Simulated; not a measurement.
## Li5SbO5 (C2/m): Li_i (4-fold void), q = 0

How does the lattice of Li5SbO5 (C2/m) respond to Li_i (4-fold void) at charge 0, and which states lie at the filling edge? The model is a cell of 88 host atoms with 1 Li put in.

Method: plane-wave PAW DFT, PBEsol; relaxation and single points of a defect supercell.

## Step 1: The structure

The cell holds 89 atoms: 41 Li, 8 Sb and 40 O. Cell: a = 10.478 Å, b = 10.478 Å, c = 11.601 Å, α = 107.4°, β = 107.4°, γ = 45.2°. It derives from Li5SbO5 (space group C2/m). Nearest the centre at fractional (0.275, 0.275, 0.252): Li89 at 0.00 Å, Li5 at 2.06 Å, Li3 at 2.07 Å, Li24 at 2.07 Å, Li46 at 2.07 Å, Li4 at 2.57 Å, O54 at 2.65 Å, O32 at 2.65 Å.

As a file:

```xyz
89
Lattice="9.6725 -4.0286 -0.0043 9.6725 4.0286 -0.0043 -3.7619 0.0000 10.9737" Properties=species:S:1:pos:R:3 pbc="T T T"
Li    1.5529    0.0000    3.6041
Li   -0.9405    0.0000    2.7434
Li    5.0423    0.0000    4.7159
Li    2.7493    0.0000    0.7667
Li    6.2387    0.0000    1.8784
Sb    0.0000    0.0000    0.0000
O    -0.1504    0.0000    4.5302
O     4.8363    0.0000   -0.0021
O     6.8633    0.0000    3.7355
O     0.9282    0.0000    1.7471
O     7.9420    0.0000    0.9524
Li   -0.3281    0.0000    9.0909
Li   -2.8214    0.0000    8.2302
Li    3.1614    0.0000   10.2027
Li    0.8683    0.0000    6.2535
Li    4.3578    0.0000    7.3653
Sb   -1.8809    0.0000    5.4868
O    -2.0313    0.0000   10.0170
O     2.9553    0.0000    5.4847
O     4.9824    0.0000    9.2223
O    -0.9527    0.0000    7.2339
O     6.0611    0.0000    6.4392
Li    6.3891    2.0143    3.6020
Li    3.8958    2.0143    2.7413
Li    9.8786    2.0143    4.7137
Li    7.5855    2.0143    0.7645
Li   11.0750    2.0143    1.8763
Sb    4.8363    2.0143   -0.0021
O     4.6858    2.0143    4.5281
O     9.6725    2.0143   -0.0043
O    11.6996    2.0143    3.7333
O     5.7645    2.0143    1.7450
O    12.7783    2.0143    0.9502
Li    4.5082    2.0143    9.0888
Li    2.0149    2.0143    8.2281
Li    7.9977    2.0143   10.2006
Li    5.7046    2.0143    6.2514
Li    9.1941    2.0143    7.3631
Sb    2.9553    2.0143    5.4847
O     2.8049    2.0143   10.0149
O     7.7916    2.0143    5.4826
O     9.8187    2.0143    9.2202
O     3.8836    2.0143    7.2318
O    10.8974    2.0143    6.4371
Li    6.3891   -2.0143    3.6020
Li    3.8958   -2.0143    2.7413
Li    9.8786   -2.0143    4.7137
Li    7.5855   -2.0143    0.7645
Li   11.0750   -2.0143    1.8763
Sb    4.8363   -2.0143   -0.0021
O     4.6858   -2.0143    4.5281
O     9.6725   -2.0143   -0.0043
O    11.6996   -2.0143    3.7333
O     5.7645   -2.0143    1.7450
O    12.7783   -2.0143    0.9502
Li    4.5082   -2.0143    9.0888
Li    2.0149   -2.0143    8.2281
Li    7.9977   -2.0143   10.2006
Li    5.7046   -2.0143    6.2514
Li    9.1941   -2.0143    7.3631
Sb    2.9553   -2.0143    5.4847
O     2.8049   -2.0143   10.0149
O     7.7916   -2.0143    5.4826
O     9.8187   -2.0143    9.2202
O     3.8836   -2.0143    7.2318
O    10.8974   -2.0143    6.4371
Li   11.2254    0.0000    3.5999
Li    8.7321    0.0000    2.7391
Li   14.7149    0.0000    4.7116
Li   12.4218    0.0000    0.7624
Li   15.9112    0.0000    1.8742
Sb    9.6725    0.0000   -0.0043
O     9.5221    0.0000    4.5259
O    14.5088    0.0000   -0.0064
O    16.5359    0.0000    3.7312
O    10.6008    0.0000    1.7428
O    17.6145    0.0000    0.9481
Li    9.3445    0.0000    9.0867
Li    6.8511    0.0000    8.2260
Li   12.8339    0.0000   10.1984
Li   10.5408    0.0000    6.2492
Li   14.0303    0.0000    7.3610
Sb    7.7916    0.0000    5.4826
O     7.6412    0.0000   10.0127
O    12.6279    0.0000    5.4804
O    14.6549    0.0000    9.2180
O     8.7198    0.0000    7.2296
O    15.7336    0.0000    6.4349
Li    4.3794    0.0000    2.7589
```

Screening for the image-charge correction: ε∞ = (3.28, 3.42, 3.24), ε0 = principal values (10.17, 11.71, 14.19), from a response run on this crystal (DFPT, PBEsol) at that run's own cell.

The cell's shortest repeat is 8.1 Å.

The run is spin-polarised, with the moment locked to 1 μB.

## Step 2: Relaxation, PBEsol

Each atom starts 0.05 Å or so off its site in a random direction: a symmetric start keeps its symmetry, and would miss off-centre moves and Jahn–Teller distortions. Forces are taken at one point at (¼, ¼, ¼). The electron count is odd, so at least one spin is unpaired; this run locks the moment at 1 μB.

The input, q0_M1.relax/input.yaml:

```yaml
crystal:
  lattice:
    - [4.83626049, -2.01428815, -0.002135]
    - [4.83626049, 2.01428815, -0.002135]
    - [-1.88092547, 0.0, 5.48682516]
  atoms:
    - { symbol: Li, position: [0.28832333, 0.28832333, 0.65709259] }
    - { symbol: Li, position: [0.0, 0.0, 0.5] }
    - { symbol: Li, position: [0.6885477, 0.6885477, 0.86002782] }
    - { symbol: Li, position: [0.3114523, 0.3114523, 0.13997218] }
    - { symbol: Li, position: [0.71167667, 0.71167667, 0.34290741] }
    - { symbol: Sb, position: [0.0, 0.0, 0.0] }
    - { symbol: O, position: [0.14502679, 0.14502679, 0.82576217] }
    - { symbol: O, position: [0.5, 0.5, 0.0] }
    - { symbol: O, position: [0.84208943, 0.84208943, 0.68146151] }
    - { symbol: O, position: [0.15791057, 0.15791057, 0.31853849] }
    - { symbol: O, position: [0.85497321, 0.85497321, 0.17423783] }
  supercell: [2, 2, 2]
  defects:
    - { interstitial: { symbol: Li, position: [0.275317, 0.275317, 0.25163] } }
basis:
  ecutwfc: 420
  xc_grid: 2
hamiltonian:
  xc: pbesol
kpoints:
  mp_grid: { grid: [1, 1, 1], shift: [0.25, 0.25, 0.25] }
magnetization:
  spin_polarized: true
  initial_magnetization: 1
  spin_locking: { lock_magnetization: hard }
scf:
  occupations: { method: fixed }
  max_iter: 60
output:
  forces: true
  charged_corrections:
    epsilon: [3.28, 3.42, 3.24]
    static_epsilon: [[14.06, 0.0, 0.71], [0.0, 11.71, 0.0], [0.71, 0.0, 10.3]]
relax:
  f_tol: 0.02
  max_steps: 80
  random_displacement: { amplitude: 0.05, seed: 6782 }
checkpoint:
  write: "../q0_M1.relax.run"
  compress: false
  write_wavefunctions: true
  write_every: 100000
```

Started as:

```console
$ dft run input.yaml --threads 4 --pin off --max-ram 7536MiB --backend cpu --events-out ev --progress --plain --runs-dir out
```

Numbers of over 12 decimals in the logs are rounded to 6 here.

Log:

```text
[... repeated set-up lines and file paths are left out, and long positions are rounded to six places ...]
Engine: dft, x86_64-unknown-linux-gnu
Pseudopotentials: kind: paw
Pseudopotential: Li, paw, valence charge 3, recommended cutoff 420 eV (normal), Li.paw
Pseudopotential: Sb, paw, valence charge 15, recommended cutoff 420 eV (normal), Sb.paw
Pseudopotential: O, paw, valence charge 6, recommended cutoff 420 eV (normal), O.paw
Functional definition: PBEsol
  exchange = pbesol_x
  correlation = pbesol_c
Crystal: 89 atoms, lattice volume = 855.080 Å³
Basis set: ecut = 420 eV, 16739 PW (Γ), exchange–correlation on 144×144×160 points (8 copies of the dense FFT grid, shifted against one another)
Bands: 331, of which v1, the nominal top of the filled ones, is band 242 counted from 1 (241 counted from 0)
Symmetry: 1 space group operations
k-points: 1
Non-local potential: Li, projectors of the file, l = 0: 3, l = 1: 2, l = 2: 1
Non-local potential: Sb, projectors of the file, l = 0: 2, l = 1: 2, l = 2: 2, l = 3: 2
Non-local potential: O, projectors of the file, l = 0: 2, l = 1: 2, l = 2: 1
PAW form: soft (Blöchl's): semilocal exchange-correlation on the pseudo side does not see the compensation charge
PAW frozen core: Sb, regenerated for the run's functional, and the local potential with it (the file was generated under x = pbe(κ = 0.804, μ = 0.219515), c = pbe(β = 0.066725))
PAW frozen core: O, regenerated for the run's functional, and the local potential with it (the file was generated under x = pbe(κ = 0.804, μ = 0.219515), c = pbe(β = 0.066725))
PAW one-centre angular grid: Li, 110 points (default); XC on 64 Gauss nodes
PAW one-centre angular grid: Sb, 590 points (default); XC on 64 Gauss nodes
PAW one-centre angular grid: O, 110 points (default); XC on 64 Gauss nodes
Initial density: superposition of atomic densities (chi_scale 0.1, normalization cell, long waves kept (reshape's long-wave potential 0.24 eV rms))
Starting moments: Σ|m| = 1 μB on 89 of 89 sites
Initial wavefunctions: pseudopotential atomic-orbital guess
Functional: x = pbesol(κ = 0.804, μ = 0.123457), c = pbesol(β = 0.046)
SCF iter   1: F=—  HF=-82100.830340 eV  |F-HF|=—  |Δ(HF+E_count)|=         —  Δρ=3.82e-2 (↑3.71e-2 ↓3.82e-2)  dr2=5.66e1  dr2_m=5.99e-2  M=1.000 μB ∫|m|=1.015 μB  β_m=0.30  ethr=3.10e-3  ⟨swp⟩=4.0  Hψ=2090  notcnv=0  defer=172
preconditioner: auto → Resta (q_TF=auto, 2.481 Å⁻¹)  ε∞=3.1  [insulator: Δε(μ)=0.743 eV  Ē_g=15.571 eV  n_scr=214 (ndim 8)  ℏωp=22.8 eV  f_vac=0.000  ε∞_Penn≈3.1]
spin=Collinear: Resta preconditioning applied to the charge; magnetization (m = ρ↑ − ρ↓) channel mixes plain (no charge-response kernel on spin).
SCF iter   2: F=—  HF=-82090.111002 eV  |F-HF|=—  |Δ(HF+E_count)|=    1.07e1  Δρ=2.54e-2 (↑2.43e-2 ↓2.54e-2)  dr2=2.18e1  dr2_m=2.05e-2  M=1.000 μB ∫|m|=1.017 μB  β_m=0.51  ethr=3.10e-3  ⟨swp⟩=2.0  Hψ=846  notcnv=0  defer=170
SCF iter   3: F=—  HF=-82084.276000 eV  |F-HF|=—  |Δ(HF+E_count)|=    5.84e0  Δρ=8.25e-3 (↑8.11e-3 ↓8.25e-3)  dr2=2.90e0  dr2_m=1.29e-2  M=1.000 μB ∫|m|=1.065 μB  β_m=0.54  ethr=3.10e-3  ⟨swp⟩=2.5  Hψ=898  notcnv=0  defer=171
SCF iter   4: F=—  HF=-82083.808799 eV  |F-HF|=—  |Δ(HF+E_count)|=   4.67e-1  Δρ=2.93e-3 (↑2.91e-3 ↓2.93e-3)  dr2=4.13e-1  dr2_m=1.14e-3  M=1.000 μB ∫|m|=1.069 μB  β_m=0.64  ethr=6.01e-4  ⟨swp⟩=3.0  Hψ=1087  notcnv=0  defer=172
SCF iter   5: F=—  HF=-82083.815524 eV  |F-HF|=—  |Δ(HF+E_count)|=   6.73e-3  Δρ=1.43e-3 (↑1.43e-3 ↓1.38e-3)  dr2=8.31e-2  dr2_m=3.27e-4  M=1.000 μB ∫|m|=1.074 μB  β_m=0.67  ethr=8.56e-5  ⟨swp⟩=2.0  Hψ=802  notcnv=0  defer=175
SCF iter   6: F=—  HF=-82083.828509 eV  |F-HF|=—  |Δ(HF+E_count)|=   1.30e-2  Δρ=6.93e-4 (↑6.93e-4 ↓6.11e-4)  dr2=1.95e-2  dr2_m=2.05e-4  M=1.000 μB ∫|m|=1.077 μB  β_m=0.73  ethr=1.72e-5  ⟨swp⟩=2.0  Hψ=809  notcnv=0  defer=175
SCF iter   7: F=—  HF=-82083.836914 eV  |F-HF|=—  |Δ(HF+E_count)|=   8.40e-3  Δρ=4.90e-4 (↑4.90e-4 ↓4.23e-4)  dr2=7.41e-3  dr2_m=5.97e-5  M=1.000 μB ∫|m|=1.079 μB  β_m=0.65  ethr=4.03e-6  ⟨swp⟩=3.0  Hψ=791  notcnv=0  defer=175
SCF iter   8: F=—  HF=-82083.837109 eV  |F-HF|=—  |Δ(HF+E_count)|=   1.95e-4  Δρ=1.49e-4 (↑1.49e-4 ↓1.15e-4)  dr2=8.26e-4  dr2_m=1.33e-5  M=1.000 μB ∫|m|=1.079 μB  β_m=0.76  ethr=1.53e-6  ⟨swp⟩=2.0  Hψ=951  notcnv=0  defer=175
SCF iter   9: F=—  HF=-82083.837736 eV  |F-HF|=—  |Δ(HF+E_count)|=   6.27e-4  Δρ=5.83e-5 (↑5.70e-5 ↓5.83e-5)  dr2=1.08e-4  dr2_m=1.21e-6  M=1.000 μB ∫|m|=1.080 μB  β_m=0.74  ethr=1.71e-7  ⟨swp⟩=2.0  Hψ=978  notcnv=0  defer=175
SCF iter  10: F=—  HF=-82083.837776 eV  |F-HF|=—  |Δ(HF+E_count)|=   4.01e-5  Δρ=4.50e-5 (↑4.50e-5 ↓4.23e-5)  dr2=5.87e-5  dr2_m=9.47e-7  M=1.000 μB ∫|m|=1.080 μB  β_m=0.62  ethr=2.23e-8  ⟨swp⟩=2.5  Hψ=843  notcnv=0  defer=175
SCF iter  11: F=—  HF=-82083.837774 eV  |F-HF|=—  |Δ(HF+E_count)|=   2.58e-6  Δρ=1.13e-5 (↑1.13e-5 ↓9.03e-6)  dr2=3.45e-6  dr2_m=3.24e-7  M=1.000 μB ∫|m|=1.080 μB  β_m=0.80  ethr=2.07e-9  ⟨swp⟩=2.0  Hψ=1666  notcnv=0
SCF iter  12: F=—  HF=-82083.837778 eV  |F-HF|=—  |Δ(HF+E_count)|=   4.37e-6  Δρ=7.17e-6 (↑7.17e-6 ↓5.01e-6)  dr2=1.20e-6  dr2_m=5.94e-8  M=1.000 μB ∫|m|=1.080 μB  β_m=0.88  ethr=7.14e-10  ⟨swp⟩=3.0  Hψ=1367  notcnv=0
SCF iter  13: F=-82083.837778 eV  HF=-82083.837778 eV  |F-HF|=3.32e-7  |Δ(HF+E_count)|=   4.76e-7  Δρ=3.86e-6 (↑3.75e-6 ↓3.86e-6)  dr2=4.41e-7  dr2_m=3.05e-9  M=1.000 μB ∫|m|=1.080 μB  ethr=2.48e-10  ⟨swp⟩=3.0  Hψ=1161  notcnv=0
SCF 1 converged in 13 iterations: F = -82083.837778 eV  dr2 = 4.41e-7
  greatest PAW one-centre occupation: 1.000 electrons in one spin orbital (limit 2), on the Li atom at site 45 (counted from 0), in its partial waves of l = 0
relax step   1: F+E_penalty+E_count = -82083.83777813 eV  Δ(F+E_penalty+E_count) = +0.000e0 eV  max|allowed force component| = 2.516e0 eV/Å  Δτ_max = 0.0000 Å  (13 SCF iters, dr2 threshold 1.00e-5 eV, accepted)
[... the SCF cycles and remarks between the steps are left out from here to the last step ...]
relax step   2: F+E_penalty+E_count = -82085.70315589 eV  Δ(F+E_penalty+E_count) = -1.865e0 eV  max|allowed force component| = 9.349e-1 eV/Å  Δτ_max = 0.1560 Å  (7 SCF iters, dr2 threshold 1.00e-4 eV, accepted)
relax step   3: F+E_penalty+E_count = -82086.17187742 eV  Δ(F+E_penalty+E_count) = -4.687e-1 eV  max|allowed force component| = 5.352e-1 eV/Å  Δτ_max = 0.2000 Å  (7 SCF iters, dr2 threshold 5.46e-5 eV, accepted)
relax step   4: F+E_penalty+E_count = -82086.36898673 eV  Δ(F+E_penalty+E_count) = -1.971e-1 eV  max|allowed force component| = 3.278e-1 eV/Å  Δτ_max = 0.1952 Å  (7 SCF iters, dr2 threshold 3.96e-5 eV, accepted)
[...]
relax step   9: F+E_penalty+E_count = -82086.74869600 eV  Δ(F+E_penalty+E_count) = -4.276e-2 eV  max|allowed force component| = 1.465e-1 eV/Å  Δτ_max = 0.0969 Å  (9 SCF iters, accepted)
relax step  10: F+E_penalty+E_count = -82086.77436479 eV  Δ(F+E_penalty+E_count) = -2.567e-2 eV  max|allowed force component| = 6.880e-2 eV/Å  Δτ_max = 0.1000 Å  (7 SCF iters, dr2 threshold 6.52e-6 eV, accepted)
relax step  11: F+E_penalty+E_count = -82086.76816409 eV  Δ(F+E_penalty+E_count) = +6.201e-3 eV  max|allowed force component| = 1.318e-1 eV/Å  Δτ_max = 0.1410 Å  (8 SCF iters, dr2 threshold 1.04e-6 eV, rejected (line search))
relax step  12: F+E_penalty+E_count = -82086.78418983 eV  Δ(F+E_penalty+E_count) = -9.825e-3 eV  max|allowed force component| = 2.158e-2 eV/Å  Δτ_max = 0.0705 Å  (9 SCF iters, accepted)
relax step  13: F+E_penalty+E_count = -82086.78802870 eV  Δ(F+E_penalty+E_count) = -3.839e-3 eV  max|allowed force component| = 1.509e-2 eV/Å  Δτ_max = 0.0750 Å  (9 SCF iters, accepted)
relax step  14: F+E_penalty+E_count = -82086.78143388 eV  Δ(F+E_penalty+E_count) = +6.595e-3 eV  max|allowed force component| = 6.256e-2 eV/Å  Δτ_max = 0.1098 Å  (9 SCF iters, rejected (line search))
relax step  15: F+E_penalty+E_count = -82086.78891106 eV  Δ(F+E_penalty+E_count) = -8.824e-4 eV  max|allowed force component| = 1.717e-2 eV/Å  Δτ_max = 0.0298 Å  (9 SCF iters, accepted)
relax step  16: F+E_penalty+E_count = -82086.78836328 eV  Δ(F+E_penalty+E_count) = +5.478e-4 eV  max|allowed force component| = 2.771e-2 eV/Å  Δτ_max = 0.0457 Å  (8 SCF iters, rejected (line search))
relax step  17: F+E_penalty+E_count = -82086.78962932 eV  Δ(F+E_penalty+E_count) = -7.183e-4 eV  max|allowed force component| = 1.026e-2 eV/Å  Δτ_max = 0.0223 Å  (7 SCF iters, accepted)
SCF iter   1: F=—  HF=-82086.791068 eV  |F-HF|=—  |Δ(HF+E_count)|=         —  Δρ=4.93e-4 (↑4.77e-4 ↓4.93e-4)  dr2=4.05e-3  dr2_m=1.32e-5  M=1.000 μB ∫|m|=1.086 μB  β_m=0.30  ethr=7.95e-6  ⟨swp⟩=5.0  Hψ=1220  notcnv=0  defer=175
SCF iter   2: F=—  HF=-82086.790744 eV  |F-HF|=—  |Δ(HF+E_count)|=   3.24e-4  Δρ=3.49e-4 (↑3.38e-4 ↓3.49e-4)  dr2=2.14e-3  dr2_m=6.17e-6  M=1.000 μB ∫|m|=1.086 μB  β_m=0.65  ethr=8.39e-7  ⟨swp⟩=1.0  Hψ=678  notcnv=0  defer=175
SCF iter   3: F=—  HF=-82086.790481 eV  |F-HF|=—  |Δ(HF+E_count)|=   2.63e-4  Δρ=9.66e-5 (↑9.51e-5 ↓9.66e-5)  dr2=2.73e-4  dr2_m=9.26e-8  M=1.000 μB ∫|m|=1.086 μB  β_m=0.57  ethr=4.43e-7  ⟨swp⟩=2.0  Hψ=965  notcnv=0  defer=170
SCF iter   4: F=—  HF=-82086.790436 eV  |F-HF|=—  |Δ(HF+E_count)|=   4.52e-5  Δρ=2.55e-5 (↑2.46e-5 ↓2.55e-5)  dr2=1.40e-5  dr2_m=3.17e-8  M=1.000 μB ∫|m|=1.086 μB  β_m=0.68  ethr=5.65e-8  ⟨swp⟩=2.0  Hψ=799  notcnv=0  defer=170
SCF iter   5: F=—  HF=-82086.789821 eV  |F-HF|=—  |Δ(HF+E_count)|=   6.15e-4  Δρ=9.97e-6 (↑9.97e-6 ↓9.89e-6)  dr2=2.46e-6  dr2_m=1.57e-9  M=1.000 μB ∫|m|=1.086 μB  β_m=0.69  ethr=2.91e-9  ⟨swp⟩=2.0  Hψ=831  notcnv=0  defer=170
SCF iter   6: F=—  HF=-82086.789821 eV  |F-HF|=—  |Δ(HF+E_count)|=   7.64e-7  Δρ=4.44e-6 (↑4.30e-6 ↓4.44e-6)  dr2=4.90e-7  dr2_m=6.29e-10  M=1.000 μB ∫|m|=1.086 μB  β_m=0.66  ethr=5.09e-10  ⟨swp⟩=2.0  Hψ=809  notcnv=0  defer=170
SCF iter   7: F=-82086.789822 eV  HF=-82086.789822 eV  |F-HF|=3.58e-8  |Δ(HF+E_count)|=   1.13e-7  Δρ=1.28e-6 (↑1.28e-6 ↓1.27e-6)  dr2=4.56e-8  dr2_m=5.10e-11  M=1.000 μB ∫|m|=1.086 μB  ethr=2.07e-11  ⟨swp⟩=3.5  Hψ=1627  notcnv=0
SCF 18 converged in 7 iterations: F = -82086.789822 eV  dr2 = 4.56e-8
relax step  18: F+E_penalty+E_count = -82086.78982164 eV  Δ(F+E_penalty+E_count) = -1.923e-4 eV  max|allowed force component| = 1.880e-2 eV/Å  Δτ_max = 0.0257 Å  (7 SCF iters, accepted)
NSCF: frozen V_eff on 1 k-points
the band table was solved once a step of the walk had ended and its energy, with any forces and stress, was formed, with the checks that follow a solve (3063 applications of the Hamiltonian). They found nothing against the state; [...]
SCF converged after 7 iterations
Stability checked in part: among states of this total moment the steps that led to this state did not find it unstable. No probe was made; neither looks for a lower state of another moment (fixed_total_moment; see scf.lower_state_search)
Magnetization: 1.0000 μB (242.0000 up, 241.0000 down)
Absolute magnetization: 1.0613 μB (∫|ρ↑−ρ↓|, with the PAW one-centre terms)
Spin contamination: 0.0004 ħ² per cell (⟨S²⟩ above its minimum at these occupations)
Per-site moments (μB) at R_I (Å): [(0.000709683, 0.805318), (0.000276874, 0.805026), (0.000608325, 0.829919), [... 86 left out ...]
Free energy (F): -82086.789822 eV
Harris-Foulkes:  -82086.789822 eV  (|F-HF|=3.58e-8)
Internal energy: -82086.789822 eV  (E = F + TS)
E sigma→0 (E₀):  -82086.789822 eV
Fermi energy:    8.334073 (↑ 8.334073, ↓ 4.976199) eV
--- Per-component energies (eV) ---
  E_band       = -5100.466757
  E_kinetic    = 9662.524293
  E_local      = -35825.475274  (includes V_loc(G=0)·N_el)
  E_nonlocal   = 3564.664174
  E_hartree    = 14312.321616
  E_xc         = -4496.248337
  E_vxc        = -5142.748377  (∫ρ·V_xc dr)
  E_paw        = -42971.153627  (= ΣΔE_a)
  E_vpaw       = -5984.179186  (= ΣTr[D̂ρ^β])
  E_aug_tail   = 0.098460  (compensation charges beyond the density's cutoff)
  E_ewald      = -26337.587498
  E_core_change = 4.066372  (= ΣΔE_core)
  E_smearing   = -0.000000  (= −TS)
  E_closure    = -0.000000  (closes the sum)
  Σ components = -82086.789822   (vs F -82086.789822, Δ=0.00e0)
--- Forces (eV/Å), atoms counted from 1 ---
  atom   1  Li    -0.00485974    -0.00020305    -0.00932484
  atom   2  Li     0.00043805     0.00031731    -0.00486350
  atom   3  Li     0.00644153     0.00115787    -0.00440633
  atom   4  Li    -0.00356519    -0.00197082    -0.00290704
  atom   5  Li     0.00409124     0.00031906     0.00375853
  [... 3 atoms left out ...]
  atom   9  O     -0.00857119    -0.00144455    -0.00685513
  [... 14 atoms left out ...]
  atom  24  Li     0.00005745     0.00003051     0.00591947
  [... 7 atoms left out ...]
  atom  32  O     -0.01564708     0.00094718     0.00085609
  [... 13 atoms left out ...]
  atom  46  Li    -0.00229338     0.00050831    -0.00293552
  [... 4 atoms left out ...]
  atom  51  O     -0.00282834     0.00282263     0.00634803
  [... 2 atoms left out ...]
  atom  54  O      0.00542617    -0.00425907     0.00094615
  [... 34 atoms left out ...]
  atom  89  Li     0.00229098    -0.01020420    -0.00179621
  max |Σ_I F_I| component: 1.90e-5 eV/Å
--- Band table (eV) ---
  k-point 0 ↑: bands = ["-38.5541", "-37.5536", "-37.4174", "-37.3768", [... 323 left out ...] "17.3604", "17.4987", "17.5124", "17.5398"]
  k-point 0 ↓: bands = ["-38.5479", "-37.5528", "-37.4167", "-37.3751", [... 323 left out ...] "17.3834", "17.5252", "17.5399", "17.5682"]
--- Relaxed structure (18 steps of the walk, 14 accepted, 0 SCFs on fresh bases) ---
  F+E_penalty+E_count = -82086.78982164 eV   max|allowed force component| = 1.880e-2 eV/Å
  atoms:
    - { symbol: Li, position: [0.145915, 0.146171, 0.331087] }
    - { symbol: Li, position: [-0.003175, 0.001953, 0.249805] }
    - { symbol: Li, position: [0.343051, 0.343675, 0.431237] }
    - { symbol: Li, position: [0.140703, 0.142658, 0.066033] }
    - { symbol: Li, position: [0.378189, 0.376965, 0.185301] }
    [... 3 atoms left out ...]
    - { symbol: O, position: [0.422405, 0.422830, 0.346058] }
    [... 14 atoms left out ...]
    - { symbol: Li, position: [-0.015279, 0.511940, 0.253793] }
    [... 7 atoms left out ...]
    - { symbol: O, position: [0.117515, 0.536665, 0.163706] }
    [... 13 atoms left out ...]
    - { symbol: Li, position: [0.511049, -0.016762, 0.253987] }
    [... 4 atoms left out ...]
    - { symbol: O, position: [0.579597, 0.064571, 0.413318] }
    [... 2 atoms left out ...]
    - { symbol: O, position: [0.538745, 0.115797, 0.163707] }
    [... 34 atoms left out ...]
    - { symbol: Li, position: [0.266685, 0.263792, 0.149562] }
```

It took 24 min on 4 threads of AMD EPYC 7571, shared host; peak memory 3.4 GiB; 1.6 h of CPU time.

The steps of the relaxation:

```csv
step,energy less that of the first step (eV),largest force component (eV/Å)
1,0.0000,2.5159
2,-1.8654,0.9349
3,-2.3341,0.5352
4,-2.5312,0.3278
5,-2.6416,0.3257
6,-2.7362,0.4495
7,-2.8682,0.2476
8,-2.8603,0.3146
9,-2.9109,0.1465
10,-2.9366,0.0688
11,-2.9304,0.1318
12,-2.9464,0.0216
13,-2.9503,0.0151
14,-2.9437,0.0626
15,-2.9511,0.0172
16,-2.9506,0.0277
17,-2.9519,0.0103
18,-2.9520,0.0188
```

Relaxation steps 8, 11, 14, 16 were tried and not accepted.

The atoms that moved most (Å, from the sites as typed, ahead of the random displacement, the mean shift of all atoms taken out):

```csv
atom,dx,dy,dz,length
Li89,0.192,-0.013,-1.116,1.133
O74,-0.072,-0.004,0.457,0.463
Li5,0.372,-0.006,0.156,0.403
O32,-0.050,-0.327,0.052,0.335
O54,-0.046,0.309,0.052,0.317
O8,0.015,0.000,-0.285,0.285
Li4,-0.254,0.007,-0.040,0.257
O33,-0.012,0.216,0.073,0.228
```

The largest force component ends at 0.0188 eV/Å, within the tolerance of 0.02 eV/Å. The energy fell by 2.95 eV, counted from the randomly displaced start.

Neighbours of Li89 at the end:

```csv
atom,distance (Å)
O8,1.950
O54,2.050
O32,2.055
Li5,2.076
Li4,2.269
O33,2.398
O55,2.430
Li46,2.517
Li24,2.527
```

(Continued in part 2 of 2.)

[Logs are printed without paths, hosts, clocks, repeated set-up lines and the standing remarks that a program may print on its own settings, such as how far it seeks lower states.]

[Hosts, paths, dates, database ids (printed as entryN), source tags and the programs' standing remarks are cut or masked in the printed files.]

[A defect's name tells the site on which it was built; relaxed atoms can leave that site.]

[For some hosts the program warned that the k-mesh of the response run may be too coarse for force constants and the static dielectric constant; such warnings are not shown here.]
